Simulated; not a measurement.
# Charge state 0 of Br_S in ZnS (F-43m)

Aim: the structure, spin and electronic states of Br_S in ZnS (F-43m) with charge 0. The model is a cell of 54 host atoms with 1 S taken out and 1 Br put in.

Main program and level: unnamed code; plane-wave PAW DFT, r2SCAN; relaxation and single points of a defect supercell.

### 1. The starting structure

The cell holds 54 atoms: 27 Zn, 26 S and 1 Br. Its edges and angles: a = 11.435 Å, b = 11.435 Å, c = 11.435 Å, α = 60.0°, β = 60.0°, γ = 60.0°. It derives from ZnS (space group F-43m). Nearest the centre at fractional (0.250, 0.583, 0.583): Br10 at 0.00 Å, Zn35 at 2.33 Å, Zn17 at 2.33 Å, Zn29 at 2.33 Å, Zn33 at 2.33 Å, S16 at 3.81 Å, S12 at 3.81 Å, S52 at 3.81 Å.

The host's dielectric constants go in as inputs: 6.09 for the electrons alone, 9.21 with the ions, computed on the host (DFPT, PBEsol, on the r2SCAN cell), and a cell off the functional's own equilibrium shifts the ionic part.

The cell's shortest repeat is 11.4 Å.

Spin is on, and the cell's moment is fixed at 1 μB.

### 2. Geometry, r2SCAN

Each atom starts 0.05 Å or so off its site in a random direction: a symmetric start keeps its symmetry, and would miss off-centre moves and Jahn–Teller distortions. Forces are taken at one point at (¼, ¼, ¼). The electron count is odd, so at least one spin is unpaired; this run locks the moment at 1 μB.

q0_M1.relax/input.yaml

```yaml
crystal:
  lattice:
    - [0.0, 8.08548368, 8.08548368]
    - [8.08548368, 0.0, 8.08548368]
    - [8.08548368, 8.08548368, 0.0]
  atoms:
    - { symbol: Zn, position: [0.0, 0.0, 0.0] }
    - { symbol: S, position: [0.25, 0.25, 0.25] }
    - { symbol: Zn, position: [0.0, 0.0, 0.33333333] }
    - { symbol: S, position: [0.25, 0.25, 0.58333333] }
    - { symbol: Zn, position: [0.0, 0.0, 0.66666667] }
    - { symbol: S, position: [0.25, 0.25, 0.91666667] }
    - { symbol: Zn, position: [0.0, 0.33333333, 0.0] }
    - { symbol: S, position: [0.25, 0.58333333, 0.25] }
    - { symbol: Zn, position: [0.0, 0.33333333, 0.33333333] }
    - { symbol: Br, position: [0.25, 0.58333333, 0.58333333] }
    - { symbol: Zn, position: [0.0, 0.33333333, 0.66666667] }
    - { symbol: S, position: [0.25, 0.58333333, 0.91666667] }
    - { symbol: Zn, position: [0.0, 0.66666667, 0.0] }
    - { symbol: S, position: [0.25, 0.91666667, 0.25] }
    - { symbol: Zn, position: [0.0, 0.66666667, 0.33333333] }
    - { symbol: S, position: [0.25, 0.91666667, 0.58333333] }
    - { symbol: Zn, position: [0.0, 0.66666667, 0.66666667] }
    - { symbol: S, position: [0.25, 0.91666667, 0.91666667] }
    - { symbol: Zn, position: [0.33333333, 0.0, 0.0] }
    - { symbol: S, position: [0.58333333, 0.25, 0.25] }
    - { symbol: Zn, position: [0.33333333, 0.0, 0.33333333] }
    - { symbol: S, position: [0.58333333, 0.25, 0.58333333] }
    - { symbol: Zn, position: [0.33333333, 0.0, 0.66666667] }
    - { symbol: S, position: [0.58333333, 0.25, 0.91666667] }
    - { symbol: Zn, position: [0.33333333, 0.33333333, 0.0] }
    - { symbol: S, position: [0.58333333, 0.58333333, 0.25] }
    - { symbol: Zn, position: [0.33333333, 0.33333333, 0.33333333] }
    - { symbol: S, position: [0.58333333, 0.58333333, 0.58333333] }
    - { symbol: Zn, position: [0.33333333, 0.33333333, 0.66666667] }
    - { symbol: S, position: [0.58333333, 0.58333333, 0.91666667] }
    - { symbol: Zn, position: [0.33333333, 0.66666667, 0.0] }
    - { symbol: S, position: [0.58333333, 0.91666667, 0.25] }
    - { symbol: Zn, position: [0.33333333, 0.66666667, 0.33333333] }
    - { symbol: S, position: [0.58333333, 0.91666667, 0.58333333] }
    - { symbol: Zn, position: [0.33333333, 0.66666667, 0.66666667] }
    - { symbol: S, position: [0.58333333, 0.91666667, 0.91666667] }
    - { symbol: Zn, position: [0.66666667, 0.0, 0.0] }
    - { symbol: S, position: [0.91666667, 0.25, 0.25] }
    - { symbol: Zn, position: [0.66666667, 0.0, 0.33333333] }
    - { symbol: S, position: [0.91666667, 0.25, 0.58333333] }
    - { symbol: Zn, position: [0.66666667, 0.0, 0.66666667] }
    - { symbol: S, position: [0.91666667, 0.25, 0.91666667] }
    - { symbol: Zn, position: [0.66666667, 0.33333333, 0.0] }
    - { symbol: S, position: [0.91666667, 0.58333333, 0.25] }
    - { symbol: Zn, position: [0.66666667, 0.33333333, 0.33333333] }
    - { symbol: S, position: [0.91666667, 0.58333333, 0.58333333] }
    - { symbol: Zn, position: [0.66666667, 0.33333333, 0.66666667] }
    - { symbol: S, position: [0.91666667, 0.58333333, 0.91666667] }
    - { symbol: Zn, position: [0.66666667, 0.66666667, 0.0] }
    - { symbol: S, position: [0.91666667, 0.91666667, 0.25] }
    - { symbol: Zn, position: [0.66666667, 0.66666667, 0.33333333] }
    - { symbol: S, position: [0.91666667, 0.91666667, 0.58333333] }
    - { symbol: Zn, position: [0.66666667, 0.66666667, 0.66666667] }
    - { symbol: S, position: [0.91666667, 0.91666667, 0.91666667] }
  host:
    repeats: [3, 3, 3]
    atoms:
      - { symbol: Zn, position: [0.0, 0.0, 0.0] }
      - { symbol: S, position: [0.75, 0.75, 0.75] }
basis:
  ecutwfc: 500
  xc_grid: 2
hamiltonian:
  xc: r2scan
  pseudopotentials: { kind: paw, paw: { folder: soft_1 } }
kpoints:
  mp_grid: { grid: [1, 1, 1], shift: [0.25, 0.25, 0.25] }
magnetization:
  spin_polarized: true
  initial_magnetization: 1
  spin_locking: { lock_magnetization: hard }
scf:
  occupations: { method: fixed }
  max_iter: 60
output:
  forces: true
  charged_corrections:
    epsilon: 6.09
    static_epsilon: 9.21
    defect_position: [0.25, 0.583333, 0.583333]
relax:
  f_tol: 0.02
  max_steps: 80
  random_displacement: { amplitude: 0.05, seed: 3107 }
checkpoint:
  write: "../q0_M1.relax.run"
  compress: false
  write_wavefunctions: true
  write_every: 100000
```

Started as:

```
$ dft run input.yaml --threads 4 --pin off --max-ram 15073MiB --backend cpu --events-out ev --progress --plain --runs-dir out
```

Numbers of over 12 decimals in the logs are rounded to 6 here.

Log:

```text
[... repeated set-up lines and file paths are left out, and long positions are rounded to six places ...]
Warning: This run holds its total moment fixed (magnetization.spin_locking.lock_magnetization: hard) and mixes its density by anderson or broyden (scf.mixing.algorithm, typed or taken by auto). [...]
Engine: dft, aarch64-unknown-linux-gnu
Pseudopotentials: kind: paw
Pseudopotential: Zn, paw, valence charge 12, recommended cutoff 500 eV (meta_gga), soft_1/Zn.paw
Pseudopotential: S, paw, valence charge 6, recommended cutoff 500 eV (meta_gga), soft_1/S.paw
Pseudopotential: Br, paw, valence charge 7, recommended cutoff 500 eV (meta_gga), soft_1/Br.paw
Functional definition: r2SCAN
  parameter k0 = 0.174
  parameter k1 = 0.065
  parameter a1 = 4.9479
  exchange = r2scan_x(k0 = k0, k1 = k1, a1 = a1)
  correlation = r2scan_c
Crystal: 54 atoms, lattice volume = 1057.178 Å³
Basis set: ecut = 500 eV, 26813 PW (Γ), exchange–correlation on 180×180×180 points (8 copies of the dense FFT grid, shifted against one another)
Bands: 298, of which v1, the nominal top of the filled ones, is band 244 counted from 1 (243 counted from 0)
Symmetry: 1 space group operations
k-points: 1
Non-local potential: Zn, projectors of the file, l = 0: 2, l = 1: 2, l = 2: 3, l = 3: 1
Non-local potential: S, projectors of the file, l = 0: 2, l = 1: 2, l = 2: 1
Non-local potential: Br, projectors of the file, l = 0: 2, l = 1: 2, l = 2: 2
PAW form: soft (Blöchl's): semilocal exchange-correlation on the pseudo side does not see the compensation charge
PAW frozen core: Zn, regenerated for the run's functional (the file was generated under x = pbe(κ = 0.804, μ = 0.219515), c = pbe(β = 0.066725))
PAW frozen core: S, regenerated for the run's functional (the file was generated under x = pbe(κ = 0.804, μ = 0.219515), c = pbe(β = 0.066725))
PAW frozen core: Br, regenerated for the run's functional (the file was generated under x = pbe(κ = 0.804, μ = 0.219515), c = pbe(β = 0.066725))
PAW one-centre angular grid: Zn, 590 points (default); XC on 160 Gauss nodes
PAW one-centre angular grid: S, 302 points (default); XC on 160 Gauss nodes
PAW one-centre angular grid: Br, 302 points (default); XC on 160 Gauss nodes
Initial density: superposition of atomic densities (chi_scale 0.1, normalization cell, long waves kept (reshape's long-wave potential 0.13 eV rms))
Starting moments: Σ|m| = 1 μB on 54 of 54 sites
Initial wavefunctions: pseudopotential atomic-orbital guess
Functional: x = r2scan, c = r2scan; τ floored in thin density (d = 2e-4 eV/Å³)
SCF iter   1: F=—  HF=-116188.000640 eV  |F-HF|=—  |Δ(HF+E_count)|=         —  Δρ=2.87e-2 (↑2.65e-2 ↓2.87e-2)  dr2=2.46e1  dr2_τ=1.17e-1  dr2_m=1.62e-2  M=1.000 μB ∫|m|=1.000 μB  β_m=1.20  ethr=3.10e-3  ⟨swp⟩=5.0  Hψ=2188  notcnv=0  defer=98
preconditioner: auto → Resta (q_TF=auto, 2.398 Å⁻¹)  ε∞=5.4  [insulator: Δε(μ)=0.782 eV  Ē_g=12.046 eV  n_scr=258 (ndim 8)  ℏωp=25.2 eV  f_vac=0.000  ε∞_Penn≈5.4]
spin=Collinear: Resta preconditioning applied to the charge; magnetization (m = ρ↑ − ρ↓) channel mixes plain (no charge-response kernel on spin).
SCF iter   2: F=—  HF=-116185.138524 eV  |F-HF|=—  |Δ(HF+E_count)|=    2.86e0  Δρ=1.59e-2 (↑1.59e-2 ↓1.58e-2)  dr2=1.04e1  dr2_τ=1.39e-2  dr2_m=2.50e-4  M=1.000 μB ∫|m|=1.028 μB  β_m=1.20  ethr=3.10e-3  ⟨swp⟩=3.0  Hψ=1096  notcnv=0  defer=98  κ⁻¹=1.0e0(r=1)
SCF iter   3: F=—  HF=-116183.910924 eV  |F-HF|=—  |Δ(HF+E_count)|=    1.23e0  Δρ=5.39e-3 (↑5.39e-3 ↓5.36e-3)  dr2=1.52e0  dr2_τ=4.52e-3  dr2_m=1.23e-3  M=1.000 μB ∫|m|=1.067 μB  β_m=1.20  ethr=2.13e-3  ⟨swp⟩=3.5  Hψ=1656  notcnv=0  defer=103  κ⁻¹=3.6e-2(r=2)
SCF iter   4: F=—  HF=-116183.777136 eV  |F-HF|=—  |Δ(HF+E_count)|=   1.34e-1  Δρ=2.61e-3 (↑2.37e-3 ↓2.61e-3)  dr2=2.27e-1  dr2_τ=1.49e-3  dr2_m=1.02e-3  M=1.000 μB ∫|m|=1.094 μB  β_m=1.20  ethr=3.13e-4  ⟨swp⟩=4.5  Hψ=1071  notcnv=0  defer=104  κ⁻¹=6.0e-3(r=3)
SCF iter   5: F=—  HF=-116183.809754 eV  |F-HF|=—  |Δ(HF+E_count)|=   3.26e-2  Δρ=1.56e-3 (↑1.56e-3 ↓1.46e-3)  dr2=9.09e-2  dr2_τ=3.60e-4  dr2_m=2.01e-4  M=1.000 μB ∫|m|=1.090 μB  β_m=1.20  ethr=4.66e-5  ⟨swp⟩=2.0  Hψ=826  notcnv=0  defer=105  κ⁻¹=2.8e-3(r=4)
SCF iter   6: F=—  HF=-116183.825839 eV  |F-HF|=—  |Δ(HF+E_count)|=   1.61e-2  Δρ=4.58e-4 (↑4.26e-4 ↓4.58e-4)  dr2=7.69e-3  dr2_τ=1.31e-4  dr2_m=1.01e-4  M=1.000 μB ∫|m|=1.095 μB  β_m=1.20  ethr=1.87e-5  ⟨swp⟩=3.5  Hψ=996  notcnv=0  defer=105  κ⁻¹=2.0e-4(r=5)
SCF iter   7: F=—  HF=-116183.826432 eV  |F-HF|=—  |Δ(HF+E_count)|=   5.92e-4  Δρ=3.61e-4 (↑3.61e-4 ↓3.53e-4)  dr2=3.75e-3  dr2_τ=4.87e-5  dr2_m=4.67e-6  M=1.000 μB ∫|m|=1.093 μB  β_m=1.20  ethr=1.58e-6  ⟨swp⟩=2.0  Hψ=1087  notcnv=0  defer=105  κ⁻¹=3.8e-5(r=6)
SCF iter   8: F=—  HF=-116183.827641 eV  |F-HF|=—  |Δ(HF+E_count)|=   1.21e-3  Δρ=1.24e-4 (↑1.24e-4 ↓9.95e-5)  dr2=5.48e-4  dr2_τ=4.48e-6  dr2_m=1.21e-5  M=1.000 μB ∫|m|=1.089 μB  β_m=1.20  ethr=7.71e-7  ⟨swp⟩=2.0  Hψ=991  notcnv=0  defer=105  κ⁻¹=7.2e-6(r=7)
SCF iter   9: F=—  HF=-116183.827904 eV  |F-HF|=—  |Δ(HF+E_count)|=   2.62e-4  Δρ=1.08e-4 (↑1.05e-4 ↓1.08e-4)  dr2=2.77e-4  dr2_τ=1.11e-6  dr2_m=8.27e-7  M=1.000 μB ∫|m|=1.090 μB  β_m=1.20  ethr=1.13e-7  ⟨swp⟩=2.0  Hψ=987  notcnv=0  defer=105  κ⁻¹=1.9e-6(r=8)
SCF iter  10: F=—  HF=-116183.827893 eV  |F-HF|=—  |Δ(HF+E_count)|=   1.09e-5  Δρ=5.06e-5 (↑5.06e-5 ↓4.58e-5)  dr2=7.10e-5  dr2_τ=3.17e-7  dr2_m=3.77e-7  M=1.000 μB ∫|m|=1.090 μB  β_m=1.20  ethr=5.68e-8  ⟨swp⟩=1.5  Hψ=501  notcnv=0  defer=105  κ⁻¹=1.1e-6(r=8)
SCF iter  11: F=—  HF=-116183.827828 eV  |F-HF|=—  |Δ(HF+E_count)|=   6.51e-5  Δρ=1.57e-5 (↑1.57e-5 ↓1.55e-5)  dr2=5.75e-6  dr2_τ=5.95e-8  dr2_m=9.87e-8  M=1.000 μB ∫|m|=1.090 μB  β_m=1.20  ethr=2.05e-9  ⟨swp⟩=3.0  Hψ=2507  notcnv=0  κ⁻¹=1.6e-6(r=8)
SCF iter  12: F=-116183.827839 eV  HF=-116183.827832 eV  |F-HF|=7.04e-6  |Δ(HF+E_count)|=   4.10e-6  Δρ=1.22e-5 (↑1.22e-5 ↓1.19e-5)  dr2=2.14e-6  dr2_τ=2.12e-8  dr2_m=2.66e-8  M=1.000 μB ∫|m|=1.090 μB  ethr=1.18e-9  ⟨swp⟩=3.0  Hψ=1578  notcnv=0
SCF 1 converged in 12 iterations: F = -116183.827839 eV  dr2 = 2.14e-6
  greatest PAW one-centre occupation: 0.984 electrons in one spin orbital (limit 2), on the Zn atom at site 28 (counted from 0), in its partial waves of l = 2
relax step   1: F+E_penalty+E_count = -116183.82783873 eV  Δ(F+E_penalty+E_count) = +0.000e0 eV  max|allowed force component| = 1.753e0 eV/Å  Δτ_max = 0.0000 Å  (12 SCF iters, dr2 threshold 1.00e-5 eV, accepted)
[... the SCF cycles and remarks between the steps are left out from here to the last step ...]
relax step   2: F+E_penalty+E_count = -116184.91067583 eV  Δ(F+E_penalty+E_count) = -1.083e0 eV  max|allowed force component| = 8.596e-1 eV/Å  Δτ_max = 0.1357 Å  (7 SCF iters, dr2 threshold 1.00e-4 eV, accepted)
relax step   3: F+E_penalty+E_count = -116185.31242622 eV  Δ(F+E_penalty+E_count) = -4.018e-1 eV  max|allowed force component| = 6.042e-2 eV/Å  Δτ_max = 0.1595 Å  (9 SCF iters, dr2 threshold 4.62e-5 eV, accepted)
relax step   4: F+E_penalty+E_count = -116185.31590283 eV  Δ(F+E_penalty+E_count) = -3.477e-3 eV  max|allowed force component| = 2.064e-2 eV/Å  Δτ_max = 0.0126 Å  (9 SCF iters, accepted)
SCF iter   1: F=—  HF=-116185.314763 eV  |F-HF|=—  |Δ(HF+E_count)|=         —  Δρ=1.01e-4 (↑8.99e-5 ↓1.01e-4)  dr2=2.38e-4  dr2_τ=2.36e-4  dr2_m=6.21e-7  M=1.000 μB ∫|m|=1.072 μB  β_m=1.20  ethr=5.89e-7  ⟨swp⟩=5.0  Hψ=1457  notcnv=0  defer=105
SCF iter   2: F=—  HF=-116185.315597 eV  |F-HF|=—  |Δ(HF+E_count)|=   8.34e-4  Δρ=6.67e-5 (↑6.67e-5 ↓6.51e-5)  dr2=7.72e-5  dr2_τ=3.82e-7  dr2_m=2.76e-8  M=1.000 μB ∫|m|=1.072 μB  β_m=1.20  ethr=4.89e-8  ⟨swp⟩=2.5  Hψ=1140  notcnv=0  defer=105  κ⁻¹=1.0e0(r=1)
SCF iter   3: F=—  HF=-116185.316248 eV  |F-HF|=—  |Δ(HF+E_count)|=   6.51e-4  Δρ=4.50e-5 (↑4.41e-5 ↓4.50e-5)  dr2=3.60e-5  dr2_τ=1.40e-7  dr2_m=6.35e-9  M=1.000 μB ∫|m|=1.072 μB  β_m=1.20  ethr=1.59e-8  ⟨swp⟩=1.5  Hψ=498  notcnv=0  defer=99  κ⁻¹=2.5e-2(r=2)
SCF iter   4: F=—  HF=-116185.316256 eV  |F-HF|=—  |Δ(HF+E_count)|=   7.86e-6  Δρ=7.16e-6 (↑7.11e-6 ↓7.16e-6)  dr2=3.09e-6  dr2_τ=5.34e-9  dr2_m=1.25e-8  M=1.000 μB ∫|m|=1.072 μB  β_m=1.20  ethr=7.40e-9  ⟨swp⟩=2.0  Hψ=930  notcnv=0  defer=99  κ⁻¹=7.6e-4(r=3)
SCF iter   5: F=—  HF=-116185.316256 eV  |F-HF|=—  |Δ(HF+E_count)|=   1.05e-7  Δρ=4.99e-6 (↑4.98e-6 ↓4.99e-6)  dr2=1.50e-6  dr2_τ=2.65e-9  dr2_m=2.98e-9  M=1.000 μB ∫|m|=1.072 μB  β_m=1.20  ethr=6.35e-10  ⟨swp⟩=2.0  Hψ=580  notcnv=0  defer=99  κ⁻¹=7.4e-4(r=4)
SCF iter   6: F=—  HF=-116185.316256 eV  |F-HF|=—  |Δ(HF+E_count)|=   2.27e-7  Δρ=1.44e-6 (↑1.23e-6 ↓1.44e-6)  dr2=9.94e-8  dr2_τ=7.47e-10  dr2_m=1.56e-9  M=1.000 μB ∫|m|=1.072 μB  β_m=1.20  ethr=2.05e-11  ⟨swp⟩=3.0  Hψ=2538  notcnv=0  κ⁻¹=1.1e-4(r=5)
SCF iter   7: F=-116185.316256 eV  HF=-116185.316256 eV  |F-HF|=7.84e-9  |Δ(HF+E_count)|=   8.48e-9  Δρ=1.02e-6 (↑1.02e-6 ↓9.72e-7)  dr2=4.89e-8  dr2_τ=1.13e-10  dr2_m=1.47e-10  M=1.000 μB ∫|m|=1.072 μB  ethr=2.04e-11  ⟨swp⟩=3.0  Hψ=1524  notcnv=0
SCF 5 converged in 7 iterations: F = -116185.316256 eV  dr2 = 4.89e-8
relax step   5: F+E_penalty+E_count = -116185.31625643 eV  Δ(F+E_penalty+E_count) = -3.536e-4 eV  max|allowed force component| = 6.822e-3 eV/Å  Δτ_max = 0.0029 Å  (7 SCF iters, accepted)
NSCF: frozen V_eff on 1 k-points
the band table was solved once a step of the walk had ended and its energy, with any forces and stress, was formed, with the checks that follow a solve (2687 applications of the Hamiltonian). They found nothing against the state; [...]
iter 1 solved again at ethr=1.00e-11 eV; its pass at ethr=3.10e-3 eV (dr2=4.88e-8 eV) is discarded
SCF iter   1: F=—  HF=-116185.316256 eV  |F-HF|=—  |Δ(HF+E_count)|=         —  Δρ=1.02e-6 (↑1.02e-6 ↓9.72e-7)  dr2=4.87e-8  dr2_τ=1.13e-10  dr2_m=1.47e-10  M=1.000 μB ∫|m|=1.072 μB  β_m=1.20  ethr=1.00e-11  ⟨swp⟩=1.0  Hψ=1656  notcnv=0
SCF iter   2: F=-116185.316256 eV  HF=-116185.316256 eV  |F-HF|=6.78e-9  |Δ(HF+E_count)|=   9.12e-9  Δρ=7.50e-7 (↑7.35e-7 ↓7.50e-7)  dr2=2.84e-8  dr2_τ=6.58e-11  dr2_m=5.73e-12  M=1.000 μB ∫|m|=1.072 μB  ethr=1.00e-11  ⟨swp⟩=3.0  Hψ=1127  notcnv=0
SCF 6 converged in 2 iterations: F = -116185.316256 eV  dr2 = 2.84e-8
NSCF: frozen V_eff on 1 k-points
the band table was solved once a step of the walk had ended and its energy, with any forces and stress, was formed, with the checks that follow a solve (1827 applications of the Hamiltonian). They found nothing against the state; [...]
SCF converged after 2 iterations
Stability not checked: this state was not tested for a lower state beside it, because the mixer in use, unlike msr1, does not test its closes by its own steps (another_mixer; see scf.mixing.algorithm and scf.lower_state_search)
Magnetization: 1.0000 μB (244.0000 up, 243.0000 down)
Absolute magnetization: 1.0875 μB (∫|ρ↑−ρ↓|, with the PAW one-centre terms)
Spin contamination: 0.0003 ħ² per cell (⟨S²⟩ above its minimum at these occupations)
Per-site moments (μB) at R_I (Å): [(0.00534316, 0.958469), (0.012904, 0.956294), (0.00648233, 0.954161), [... 51 left out ...]
Free energy (F): -116185.316256 eV
Harris-Foulkes:  -116185.316256 eV  (|F-HF|=6.78e-9)
Internal energy: -116185.316256 eV  (E = F + TS)
E sigma→0 (E₀):  -116185.316256 eV
Fermi energy:    8.721316 (↑ 8.721316, ↓ 5.588154) eV
--- Per-component energies (eV) ---
  E_band       = -18.048816
  E_kinetic    = 6843.285046
  E_local      = -61408.465203  (includes V_loc(G=0)·N_el)
  E_nonlocal   = 23260.792377
  E_hartree    = 23488.662250
  E_xc         = -4260.503541
  E_vxc        = -3828.788652  (∫ρ·V_xc dr)
  E_paw        = -70120.441149  (= ΣΔE_a)
  E_vpaw       = -12047.873969  (= ΣTr[D̂ρ^β])
  E_aug_tail   = 0.001883  (compensation charges beyond the density's cutoff)
  E_vtau       = 185.676295  (kinetic-family band-sum trace: ∫τ·v_τ [+ j·A + Jᵃ·Aᵃ] dr)
  E_ewald      = -33980.705137
  E_core_change = -7.942783  (= ΣΔE_core)
  E_smearing   = -0.000000  (= −TS)
  E_closure    = -0.000000  (closes the sum)
  Σ components = -116185.316256   (vs F -116185.316256, Δ=0.00e0)
--- Forces (eV/Å), atoms counted from 1 ---
  atom   1  Zn    -0.00151831     0.00151398     0.00084171
  atom   2  S      0.00211831    -0.00130656     0.00054881
  [... 7 atoms left out ...]
  atom  10  Br    -0.00040305     0.00183617     0.00298698
  [... 1 atom left out ...]
  atom  12  S     -0.00067903     0.00220988     0.00203575
  [... 3 atoms left out ...]
  atom  16  S      0.00331437     0.00565174     0.00165420
  atom  17  Zn     0.00122135    -0.00422556    -0.00269471
  [... 10 atoms left out ...]
  atom  28  S      0.00088534     0.00218375    -0.00029533
  atom  29  Zn    -0.00200392    -0.00111045    -0.00051771
  [... 3 atoms left out ...]
  atom  33  Zn     0.00090401     0.00310045    -0.00368986
  [... 1 atom left out ...]
  atom  35  Zn    -0.00035421    -0.00672026    -0.00290092
  [... 12 atoms left out ...]
  atom  48  S     -0.00161333    -0.00099967    -0.00029929
  [... 3 atoms left out ...]
  atom  52  S      0.00035708    -0.00040721    -0.00020450
  [... 2 atoms left out ...]
  max |Σ_I F_I| component: 5.83e-4 eV/Å
--- Band table (eV) ---
  k-point 0 ↑: bands = ["-10.1580", "-8.0029", "-7.6398", "-7.4712", [... 290 left out ...] "12.9293", "12.9294", "12.9475", "13.0382"]
  k-point 0 ↓: bands = ["-10.1421", "-7.9810", "-7.6172", "-7.4485", [... 290 left out ...] "12.9628", "12.9629", "12.9806", "13.0666"]
--- Relaxed structure (5 steps of the walk, 5 accepted, 0 SCFs on fresh bases) ---
  F+E_penalty+E_count = -116185.31625643 eV   max|allowed force component| = 6.822e-3 eV/Å
  atoms:
    - { symbol: Zn, position: [0.000294, -0.000861, -0.000543] }
    - { symbol: S, position: [0.250144, 0.249476, 0.249842] }
    [... 7 atoms left out ...]
    - { symbol: Br, position: [0.250901, 0.583189, 0.583472] }
    [... 1 atom left out ...]
    - { symbol: S, position: [0.249306, 0.581586, 0.919422] }
    [... 3 atoms left out ...]
    - { symbol: S, position: [0.249324, 0.919019, 0.582030] }
    - { symbol: Zn, position: [-0.029931, 0.675908, 0.676290] }
    [... 10 atoms left out ...]
    - { symbol: S, position: [0.586836, 0.581601, 0.581992] }
    - { symbol: Zn, position: [0.343614, 0.302205, 0.676352] }
    [... 3 atoms left out ...]
    - { symbol: Zn, position: [0.343753, 0.676122, 0.302229] }
    [... 1 atom left out ...]
    - { symbol: Zn, position: [0.343728, 0.675839, 0.676290] }
    [... 12 atoms left out ...]
    - { symbol: S, position: [0.916574, 0.581701, 0.919274] }
    [... 3 atoms left out ...]
    - { symbol: S, position: [0.916550, 0.918911, 0.582096] }
    [... 2 atoms left out ...]
```

Elapsed: 6.2 min, on 4 threads of Arm Neoverse V1, shared host; peak memory 4.9 GiB; 24 min of CPU time.

The steps of the relaxation:

```
step  energy less that of the first step (eV)  largest force component (eV/Å)
   1                                   0.0000                          1.7535
   2                                  -1.0828                          0.8596
   3                                  -1.4846                          0.0604
   4                                  -1.4881                          0.0206
   5                                  -1.4884                          0.0068
```

The atoms that moved most (Å, from the sites as typed, ahead of the random displacement, the mean shift of all atoms taken out):

```
atom      dx      dy      dz  length
Zn33  -0.167  -0.167   0.163   0.287
Zn29  -0.165   0.161  -0.166   0.284
Zn17   0.161  -0.164  -0.165   0.283
Zn35   0.160   0.162   0.161   0.279
 S28  -0.017   0.017   0.017   0.030
 S12   0.016   0.017  -0.017   0.029
 S14   0.021  -0.011   0.016   0.029
 S26  -0.011   0.020   0.016   0.029
```

The largest force component ends at 0.0068 eV/Å, within the tolerance of 0.02 eV/Å. The energy fell by 1.49 eV, counted from the randomly displaced start.

Neighbours of Br10 at the end:

```
atom  distance (Å)
Zn35         2.598
Zn17         2.622
Zn29         2.623
Zn33         2.626
 S16         3.823
 S12         3.823
 S28         3.824
 S22         3.830
 S14         3.831
 S26         3.831
 S52         3.831
 S48         3.831
  S6         3.831
 S46         3.840
  S8         3.840
  S4         3.841
```

(Continued in part 2 of 2.)

[Logs are printed without paths, hosts, clocks, repeated set-up lines and the standing remarks that a program may print on its own settings, such as how far it seeks lower states.]

[Hosts, paths, dates, database ids (printed as entryN), source tags and the programs' standing remarks are cut or masked in the printed files.]

[A defect's name tells the site on which it was built; relaxed atoms can leave that site.]

[For some hosts the program warned that the k-mesh of the response run may be too coarse for force constants and the static dielectric constant; such warnings are not shown here.]
